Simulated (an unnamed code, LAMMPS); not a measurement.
## Al in place of Ga at several sites of amorphous 29Ga2O3-71GeO2 (mol %) (86 atoms)

Aim: make Al in place of Ga at several sites of amorphous 29Ga2O3-71GeO2 (mol %) (86 atoms), relax each, and compare their energies.

Main program and level: unnamed code; Kohn-Sham DFT, RPBE, PAW (set soft_2), plane waves.

## 1. The structure

The cell holds 86 atoms: 14 Ga, 17 Ge and 55 O. Its edges and angles: a = 10.359 Å, b = 10.359 Å, c = 10.359 Å, α = 90.0°, β = 90.0°, γ = 90.0°. 86 atoms (14 Fe, 17 Ge, 55 O) placed at random at 4.41 g/cm³, melted at 5000 K for 10 ps at fixed volume with the Morse and Coulomb pair potential with partial charges (Pedone, Malavasi, Menziani, Cormack and Segre, J. Phys. Chem. B 110, 11780 (2006)). Quenched from 5000 K to 300 K at 100 K/ps and fixed volume, held 5 ps, then minimised at fixed cell. Then Fe was replaced by Ga and the cell scaled by 1.006 (the potential has no terms for the new elements, so the cell is a start for a DFT relaxation).

What the set-up can't give: The quench rate of 100 K/ps is many orders above laboratory rates, so the cell is likely richer in defects and strain than a real sample. The starting topology of bonds comes from the classical model, and needn't be the one that DFT or experiment would give. Sampling is at Γ alone, for a cell whose shortest periodic width is 10 Å.

## 2. Single point at the start

The forces at the start show how far the geometry lies from a minimum of this functional.

Contents of input.yaml:

```yaml
crystal:
  lattice:
    - [10.35908, 0.0, 0.0]
    - [0.0, 10.35908, 0.0]
    - [0.0, 0.0, 10.35908]
  atoms:
    - { symbol: Ga, position: [0.49682, 0.93253, 0.15332] }
    - { symbol: Ga, position: [0.57318, 0.66678, 0.37022] }
    - { symbol: Ga, position: [0.27748, 0.22183, 0.37352] }
    - { symbol: Ga, position: [0.61406, 0.44181, 0.17126] }
    - { symbol: Ga, position: [0.53294, 0.89659, 0.49113] }
    - { symbol: Ga, position: [0.60078, 0.54963, 0.83227] }
    - { symbol: Ga, position: [0.1318, 0.13931, 0.06735] }
    - { symbol: Ga, position: [0.23437, 0.98783, 0.58254] }
    - { symbol: Ga, position: [0.45451, 0.95625, 0.84246] }
    - { symbol: Ga, position: [0.22537, 0.89505, 0.04447] }
    - { symbol: Ga, position: [0.63989, 0.26112, 0.85017] }
    - { symbol: Ga, position: [0.39376, 0.70086, 0.63527] }
    - { symbol: Ga, position: [0.53668, 0.15242, 0.39415] }
    - { symbol: Ga, position: [0.98045, 0.68084, 0.95727] }
    - { symbol: Ge, position: [0.76918, 0.92463, 0.03332] }
    - { symbol: Ge, position: [0.86639, 0.68411, 0.2408] }
    - { symbol: Ge, position: [0.02, 0.22794, 0.58326] }
    - { symbol: Ge, position: [0.0951, 0.49905, 0.40478] }
    - { symbol: Ge, position: [0.00408, 0.95847, 0.8129] }
    - { symbol: Ge, position: [0.73882, 0.0625, 0.6381] }
    - { symbol: Ge, position: [0.78424, 0.74019, 0.63606] }
    - { symbol: Ge, position: [0.40432, 0.19456, 0.09054] }
    - { symbol: Ge, position: [0.01267, 0.96118, 0.31877] }
    - { symbol: Ge, position: [0.32701, 0.49597, 0.21324] }
    - { symbol: Ge, position: [0.27213, 0.78714, 0.33919] }
    - { symbol: Ge, position: [0.25601, 0.22484, 0.79459] }
    - { symbol: Ge, position: [0.09587, 0.68223, 0.67006] }
    - { symbol: Ge, position: [0.46284, 0.39203, 0.60524] }
    - { symbol: Ge, position: [0.88616, 0.36218, 0.01576] }
    - { symbol: Ge, position: [0.79779, 0.18516, 0.24718] }
    - { symbol: Ge, position: [0.29315, 0.63725, 0.91477] }
    - { symbol: O, position: [0.62886, 0.10089, 0.75705] }
    - { symbol: O, position: [0.21757, 0.40138, 0.32387] }
    - { symbol: O, position: [0.59074, 0.38814, 0.71755] }
    - { symbol: O, position: [0.98073, 0.5751, 0.30317] }
    - { symbol: O, position: [0.77959, 0.32504, 0.14504] }
    - { symbol: O, position: [0.1547, 0.15865, 0.49394] }
    - { symbol: O, position: [0.26838, 0.24166, 0.9604] }
    - { symbol: O, position: [0.80844, 0.30532, 0.88405] }
    - { symbol: O, position: [0.61959, 0.49111, 0.99674] }
    - { symbol: O, position: [0.93721, 0.68048, 0.60334] }
    - { symbol: O, position: [0.58157, 0.85089, 0.29781] }
    - { symbol: O, position: [0.42362, 0.60342, 0.80316] }
    - { symbol: O, position: [0.34536, 0.33582, 0.70885] }
    - { symbol: O, position: [0.30958, 0.54503, 0.05095] }
    - { symbol: O, position: [0.16203, 0.60346, 0.81044] }
    - { symbol: O, position: [0.33745, 0.80177, 0.91592] }
    - { symbol: O, position: [0.12188, 0.01219, 0.9202] }
    - { symbol: O, position: [0.48944, 0.8606, 0.67836] }
    - { symbol: O, position: [0.60788, 0.90046, 0.99843] }
    - { symbol: O, position: [0.01807, 0.37075, 0.49041] }
    - { symbol: O, position: [0.00642, 0.78955, 0.80817] }
    - { symbol: O, position: [0.05779, 0.999, 0.66308] }
    - { symbol: O, position: [0.33246, 0.85425, 0.20061] }
    - { symbol: O, position: [0.7679, 0.05046, 0.14591] }
    - { symbol: O, position: [0.22544, 0.79664, 0.64889] }
    - { symbol: O, position: [0.79476, 0.90657, 0.65789] }
    - { symbol: O, position: [0.68465, 0.24967, 0.34994] }
    - { symbol: O, position: [0.46931, 0.54652, 0.54927] }
    - { symbol: O, position: [0.10168, 0.2474, 0.73238] }
    - { symbol: O, position: [0.39602, 0.77088, 0.44982] }
    - { symbol: O, position: [0.8443, 0.7743, 0.08337] }
    - { symbol: O, position: [0.37754, 0.02726, 0.01872] }
    - { symbol: O, position: [0.12622, 0.73986, 0.03983] }
    - { symbol: O, position: [0.86727, 0.97816, 0.9092] }
    - { symbol: O, position: [0.42502, 0.34665, 0.1795] }
    - { symbol: O, position: [0.15865, 0.58321, 0.54006] }
    - { symbol: O, position: [0.32234, 0.07636, 0.74134] }
    - { symbol: O, position: [0.47659, 0.56186, 0.26219] }
    - { symbol: O, position: [0.38612, 0.03172, 0.45785] }
    - { symbol: O, position: [0.43587, 0.28976, 0.47302] }
    - { symbol: O, position: [0.92616, 0.10666, 0.33158] }
    - { symbol: O, position: [0.25905, 0.1616, 0.20186] }
    - { symbol: O, position: [0.5012, 0.10652, 0.22071] }
    - { symbol: O, position: [0.53126, 0.22412, 0.98227] }
    - { symbol: O, position: [0.92666, 0.52015, 0.00668] }
    - { symbol: O, position: [0.86378, 0.16927, 0.61337] }
    - { symbol: O, position: [0.2358, 0.6322, 0.29514] }
    - { symbol: O, position: [0.15107, 0.89196, 0.3963] }
    - { symbol: O, position: [0.07934, 0.97922, 0.16604] }
    - { symbol: O, position: [0.90904, 0.82861, 0.3194] }
    - { symbol: O, position: [0.66673, 0.73306, 0.51674] }
    - { symbol: O, position: [0.72513, 0.66144, 0.76916] }
    - { symbol: O, position: [0.00296, 0.25786, 0.07004] }
    - { symbol: O, position: [0.72436, 0.60072, 0.26246] }
    - { symbol: O, position: [0.64107, 0.04334, 0.50372] }
kpoints:
  mp_grid: { grid: [1, 1, 1] }
hamiltonian:
  xc: rpbe
scf:
  occupations: { method: fixed }
output:
  forces: true
```

Command:

```bash
> dft run input.yaml --threads 4 --pin off --max-ram 8192MiB --backend cpu --events-out ev --progress --plain --runs-dir out
```

Numbers of over 12 decimals in the logs are rounded to 6 here.

The log of the run:

```text
Engine: dft, aarch64-unknown-linux-gnu
Pseudopotentials: kind: paw
Pseudopotential: Ga, paw, valence charge 13, recommended cutoff 420 eV (normal), Ga.paw
Pseudopotential: Ge, paw, valence charge 14, recommended cutoff 420 eV (normal), Ge.paw
Pseudopotential: O, paw, valence charge 6, recommended cutoff 420 eV (normal), O.paw
[... 5 lines on functional and potentials left out ...]
Crystal: 86 atoms, lattice volume = 1111.638 Å³
Basis set: ecut = 420 eV, 21823 PW (Γ), exchange–correlation on 144×144×144 points (8 copies of the dense FFT grid, shifted against one another)
Bands: 461, of which v1, the nominal top of the filled ones, is band 375 counted from 1 (374 counted from 0)
Symmetry: 1 space group operations
Space group: P1 (ITA 1), of the structure as read, at distance tolerance 1.0e-4 Å
k-points: 1
[... 10 lines on functional and potentials left out ...]
Initial density: superposition of atomic densities (neutral atoms: chi_scale 0, normalization atom), corrected by the library's trained network
Initial wavefunctions: pseudopotential atomic-orbital guess
Functional: x = rpbe, c = pbe(β = 0.066725)
SCF iter   1: F=—  HF=-157447.498404 eV  |F-HF|=—  |Δ(HF+E_count)|=         —  Δρ=6.11e-3  dr2=3.87e-1  ethr=1.77e-3  ⟨swp⟩=5.0  Hψ=1542  notcnv=0  defer=84
preconditioner: auto → Resta (q_TF=auto, 2.555 Å⁻¹)  ε∞=3.4  [insulator: Δε(μ)=1.084 eV  Ē_g=19.490 eV  n_scr=304 (ndim 8)  ℏωp=30.5 eV  f_vac=0.157  ε∞_Penn≈3.4]
SCF iter   2: F=—  HF=-157447.419649 eV  |F-HF|=—  |Δ(HF+E_count)|=   7.88e-2  Δρ=2.83e-3  dr2=5.01e-2  ethr=5.16e-5  ⟨swp⟩=2.0  Hψ=679  notcnv=0  defer=84
SCF iter   3: F=—  HF=-157447.419997 eV  |F-HF|=—  |Δ(HF+E_count)|=   3.49e-4  Δρ=1.18e-3  dr2=1.41e-2  ethr=6.68e-6  ⟨swp⟩=2.0  Hψ=620  notcnv=0  defer=84
SCF iter   4: F=—  HF=-157447.421349 eV  |F-HF|=—  |Δ(HF+E_count)|=   1.35e-3  Δρ=4.82e-4  dr2=2.39e-3  ethr=1.88e-6  ⟨swp⟩=2.0  Hψ=640  notcnv=0  defer=84
SCF iter   5: F=—  HF=-157447.421449 eV  |F-HF|=—  |Δ(HF+E_count)|=   1.00e-4  Δρ=1.61e-4  dr2=3.05e-4  ethr=3.19e-7  ⟨swp⟩=2.0  Hψ=666  notcnv=0  defer=84
SCF iter   6: F=—  HF=-157447.421754 eV  |F-HF|=—  |Δ(HF+E_count)|=   3.05e-4  Δρ=9.79e-5  dr2=9.63e-5  ethr=4.07e-8  ⟨swp⟩=2.0  Hψ=753  notcnv=0  defer=82
SCF iter   7: F=—  HF=-157447.423321 eV  |F-HF|=—  |Δ(HF+E_count)|=   1.57e-3  Δρ=2.51e-5  dr2=7.69e-6  ethr=1.28e-8  ⟨swp⟩=2.0  Hψ=834  notcnv=0  defer=81
SCF iter   8: F=—  HF=-157447.423329 eV  |F-HF|=—  |Δ(HF+E_count)|=   8.72e-6  Δρ=1.75e-5  dr2=3.13e-6  ethr=1.03e-9  ⟨swp⟩=2.0  Hψ=755  notcnv=0  defer=81
SCF iter   9: F=—  HF=-157447.423330 eV  |F-HF|=—  |Δ(HF+E_count)|=   6.67e-7  Δρ=4.32e-6  dr2=1.85e-7  ethr=4.18e-10  ⟨swp⟩=2.0  Hψ=750  notcnv=0  defer=81
SCF iter  10: F=-157447.423330 eV  HF=-157447.423330 eV  |F-HF|=4.19e-9  |Δ(HF+E_count)|=   2.87e-7  Δρ=2.73e-6  dr2=7.72e-8  ethr=1.33e-11  ⟨swp⟩=4.0  Hψ=1380  notcnv=0
SCF 1 converged in 10 iterations: F = -157447.423330 eV  dr2 = 7.72e-8
  greatest PAW one-centre occupation: 0.999 electrons in one spin orbital (limit 2), on the Ge atom at site 21 (counted from 0), in its partial waves of l = 2
SCF converged after 10 iterations
Free energy (F): -157447.423330 eV
Harris-Foulkes:  -157447.423330 eV  (|F-HF|=4.19e-9)
Internal energy: -157447.423330 eV  (E = F + TS)
E sigma→0 (E₀):  -157447.423330 eV
Fermi energy:    5.964346 eV
--- Per-component energies (eV) ---
  E_band       = -4726.208048
  E_kinetic    = 13168.471309
  E_local      = -102906.144227  (includes V_loc(G=0)·N_el)
  E_nonlocal   = 15900.381844
  E_hartree    = 44767.549255
  E_xc         = -6261.592215
  E_vxc        = -7010.953860  (∫ρ·V_xc dr)
  E_paw        = -71393.621418  (= ΣΔE_a)
  E_vpaw       = -13413.199112  (= ΣTr[D̂ρ^β])
  E_aug_tail   = 0.138057  (compensation charges beyond the density's cutoff)
  E_ewald      = -50716.626979
  E_core_change = -5.978957  (= ΣΔE_core)
  E_smearing   = -0.000000  (= −TS)
  E_closure    = 0.000000  (closes the sum)
  Σ components = -157447.423330   (vs F -157447.423330, Δ=0.00e0)
--- Forces (eV/Å), atoms counted from 1 ---
  atom   1  Ga     0.34288504    -0.04128463     0.86954480
  atom   2  Ga     0.83193106     0.95417369    -0.78177013
  atom   3  Ga    -0.74290288    -0.01766007     0.38665010
  atom   4  Ga    -0.34627546     0.60260141    -1.45655187
  atom   5  Ga    -0.19331235     0.62911076    -0.13260190
  atom   6  Ga    -0.05829424     0.13391419     0.21999674
  atom   7  Ga    -1.30158361     0.35621912    -0.29871254
  atom   8  Ga    -0.01928286     0.68643659     0.68189817
  atom   9  Ga    -0.85132112    -0.25682259    -0.48838478
  atom  10  Ga    -0.87743938    -1.45711553    -0.44371216
  atom  11  Ga    -0.04440105    -0.20751552     0.42607594
  atom  12  Ga    -0.14011995     0.01604100     0.75510667
  atom  13  Ga     0.27677138    -0.03921117     0.21775360
  atom  14  Ga     0.90441870     0.49607926     0.39044489
[...]
atom  85  O     -1.93486852    -0.97461093     0.50395802
  atom  86  O     -0.70554436    -0.07096673    -1.79311150
  max |Σ_I F_I| component: 3.86e-5 eV/Å
```

Wall time 14 s (4 threads of Arm Neoverse V2, shared host); peak memory 1.6 GiB; 53 s of CPU time.

Reading the cycles: dr2 is the Hartree energy of the density residual (eV), the measure of convergence; HF is the Harris–Foulkes estimate of the energy, which meets the free energy F at convergence.

The r.m.s. force at the start is 0.90 eV/Å.

## 3. Relaxation

With the cell held, the atoms are moved downhill towards a nearby minimum.

Contents of input.yaml:

```yaml
crystal:
  lattice:
    - [10.35908, 0.0, 0.0]
    - [0.0, 10.35908, 0.0]
    - [0.0, 0.0, 10.35908]
  atoms:
    [... the 86 atom lines of step 2 ...]
kpoints:
  mp_grid: { grid: [1, 1, 1] }
hamiltonian:
  xc: rpbe
scf:
  occupations: { method: fixed }
output:
  forces: true
relax:
  f_tol: 0.05
  max_steps: 120
```

The log of the run:

```text
[...]
Crystal: 86 atoms, lattice volume = 1111.638 Å³
Basis set: ecut = 420 eV, 21823 PW (Γ), exchange–correlation on 144×144×144 points (8 copies of the dense FFT grid, shifted against one another)
Bands: 461, of which v1, the nominal top of the filled ones, is band 375 counted from 1 (374 counted from 0)
Symmetry: 1 space group operations
[...]
k-points: 1
[...]
SCF iter   1: F=—  HF=-157447.498404 eV  |F-HF|=—  |Δ(HF+E_count)|=         —  Δρ=6.11e-3  dr2=3.87e-1  ethr=1.77e-3  ⟨swp⟩=5.0  Hψ=1542  notcnv=0  defer=84
[...]
SCF iter   6: F=—  HF=-157447.423307 eV  |F-HF|=—  |Δ(HF+E_count)|=   3.33e-4  Δρ=9.79e-5  dr2=9.64e-5  ethr=4.07e-8  ⟨swp⟩=2.0  Hψ=753  notcnv=0  defer=84
SCF iter   7: F=-157447.423326 eV  HF=-157447.423321 eV  |F-HF|=5.21e-6  |Δ(HF+E_count)|=   1.35e-5  Δρ=2.48e-5  dr2=7.61e-6  ethr=8.33e-9  ⟨swp⟩=4.0  Hψ=1293  notcnv=0
SCF 1 converged in 7 iterations: F = -157447.423326 eV  dr2 = 7.61e-6
[...]
relax step   1: F+E_penalty+E_count = -157447.42332582 eV  Δ(F+E_penalty+E_count) = +0.000e0 eV  max|allowed force component| = 2.357e0 eV/Å  Δτ_max = 0.0000 Å  (7 SCF iters, dr2 threshold 6.25e-5 eV, accepted)
[...]
relax step   2: F+E_penalty+E_count = -157451.15760657 eV  Δ(F+E_penalty+E_count) = -3.734e0 eV  max|allowed force component| = 1.048e0 eV/Å  Δτ_max = 0.1663 Å  (7 SCF iters, dr2 threshold 1.00e-4 eV, accepted)
[...]
relax step   3: F+E_penalty+E_count = -157452.73858479 eV  Δ(F+E_penalty+E_count) = -1.581e0 eV  max|allowed force component| = 6.373e-1 eV/Å  Δτ_max = 0.1352 Å  (7 SCF iters, dr2 threshold 6.86e-5 eV, accepted)
relax step   4: F+E_penalty+E_count = -157453.52768916 eV  Δ(F+E_penalty+E_count) = -7.891e-1 eV  max|allowed force component| = 3.855e-1 eV/Å  Δτ_max = 0.2000 Å  (8 SCF iters, dr2 threshold 8.02e-5 eV, accepted)
relax step   5: F+E_penalty+E_count = -157453.89986793 eV  Δ(F+E_penalty+E_count) = -3.722e-1 eV  max|allowed force component| = 6.973e-1 eV/Å  Δτ_max = 0.1950 Å  (8 SCF iters, dr2 threshold 5.44e-5 eV, accepted)
relax step   6: F+E_penalty+E_count = -157454.28855468 eV  Δ(F+E_penalty+E_count) = -3.887e-1 eV  max|allowed force component| = 4.771e-1 eV/Å  Δτ_max = 0.2000 Å  (8 SCF iters, dr2 threshold 1.00e-4 eV, accepted)
relax step   7: F+E_penalty+E_count = -157454.38269576 eV  Δ(F+E_penalty+E_count) = -9.414e-2 eV  max|allowed force component| = 1.167e0 eV/Å  Δτ_max = 0.1951 Å  (8 SCF iters, dr2 threshold 1.00e-4 eV, accepted)
relax step   8: F+E_penalty+E_count = -157454.58389190 eV  Δ(F+E_penalty+E_count) = -2.012e-1 eV  max|allowed force component| = 3.170e-1 eV/Å  Δτ_max = 0.2000 Å  (8 SCF iters, dr2 threshold 1.00e-4 eV, accepted)
relax step   9: F+E_penalty+E_count = -157454.72523934 eV  Δ(F+E_penalty+E_count) = -1.413e-1 eV  max|allowed force component| = 4.819e-1 eV/Å  Δτ_max = 0.2000 Å  (8 SCF iters, dr2 threshold 7.41e-6 eV, accepted)
relax step  10: F+E_penalty+E_count = -157454.79293105 eV  Δ(F+E_penalty+E_count) = -6.769e-2 eV  max|allowed force component| = 5.076e-1 eV/Å  Δτ_max = 0.1913 Å  (8 SCF iters, dr2 threshold 1.71e-5 eV, accepted)
relax step  11: F+E_penalty+E_count = -157454.87058728 eV  Δ(F+E_penalty+E_count) = -7.766e-2 eV  max|allowed force component| = 1.965e-1 eV/Å  Δτ_max = 0.2000 Å  (7 SCF iters, dr2 threshold 1.00e-4 eV, accepted)
relax step  12: F+E_penalty+E_count = -157454.86836731 eV  Δ(F+E_penalty+E_count) = +2.220e-3 eV  max|allowed force component| = 1.917e-1 eV/Å  Δτ_max = 0.2000 Å  (8 SCF iters, dr2 threshold 5.78e-6 eV, rejected (line search))
relax step  13: F+E_penalty+E_count = -157454.89833828 eV  Δ(F+E_penalty+E_count) = -2.775e-2 eV  max|allowed force component| = 1.109e-1 eV/Å  Δτ_max = 0.0972 Å  (10 SCF iters, accepted)
relax step  14: F+E_penalty+E_count = -157454.90180472 eV  Δ(F+E_penalty+E_count) = -3.466e-3 eV  max|allowed force component| = 1.962e-1 eV/Å  Δτ_max = 0.1000 Å  (10 SCF iters, accepted)
relax step  15: F+E_penalty+E_count = -157454.90809284 eV  Δ(F+E_penalty+E_count) = -6.288e-3 eV  max|allowed force component| = 1.200e-1 eV/Å  Δτ_max = 0.0474 Å  (6 SCF iters, dr2 threshold 1.23e-5 eV, accepted)
relax step  16: F+E_penalty+E_count = -157454.91115553 eV  Δ(F+E_penalty+E_count) = -3.063e-3 eV  max|allowed force component| = 6.608e-2 eV/Å  Δτ_max = 0.0679 Å  (6 SCF iters, dr2 threshold 5.39e-6 eV, accepted)
[...]
relax step  17: F+E_penalty+E_count = -157454.91286771 eV  Δ(F+E_penalty+E_count) = -1.712e-3 eV  max|allowed force component| = 3.752e-2 eV/Å  Δτ_max = 0.0107 Å  (7 SCF iters, accepted)
SCF converged after 7 iterations
Free energy (F): -157454.912868 eV
[...]
Internal energy: -157454.912868 eV  (E = F + TS)
E sigma→0 (E₀):  -157454.912868 eV
Fermi energy:    5.628346 eV
[...]
Σ components = -157454.912868   (vs F -157454.912868, Δ=0.00e0)
--- Forces (eV/Å), atoms counted from 1 ---
  atom   1  Ga     0.01163170    -0.00849194     0.00896209
  atom   2  Ga     0.00891033     0.00828146     0.00994130
  atom   3  Ga     0.00246696     0.00551679    -0.01398192
  atom   4  Ga    -0.00211596     0.00906227     0.01689476
[...]
atom  86  O      0.00871512     0.00494926     0.00099101
  max |Σ_I F_I| component: 1.03e-4 eV/Å
--- Relaxed structure (17 steps of the walk, 16 accepted, 0 SCFs on fresh bases) ---
  F+E_penalty+E_count = -157454.91286771 eV   max|allowed force component| = 3.752e-2 eV/Å
  atoms:
    - { symbol: Ga, position: [0.517035, 0.945801, 0.152961] }
    - { symbol: Ga, position: [0.596493, 0.693628, 0.339928] }
    - { symbol: Ga, position: [0.293544, 0.191906, 0.385048] }
    - { symbol: Ga, position: [0.579462, 0.451523, 0.133915] }
[...]
- { symbol: O, position: [0.632390, 0.052744, 0.498048] }
```

The job ended after 3.4 min (4 threads; peak memory 1.6 GiB; 13 min of CPU time).

The relaxation converged after 17 steps, 7.49 eV below its start, with a largest force component of 0.038 eV/Å.

[end of part 1 of 3]

[Logs are printed without paths, hosts, clocks, repeated set-up lines and the standing remarks that a program may print on its own settings, such as how far it seeks lower states.]

[Hosts, paths, dates, database ids (printed as entryN), source tags and the programs' standing remarks are cut or masked in the printed files.]
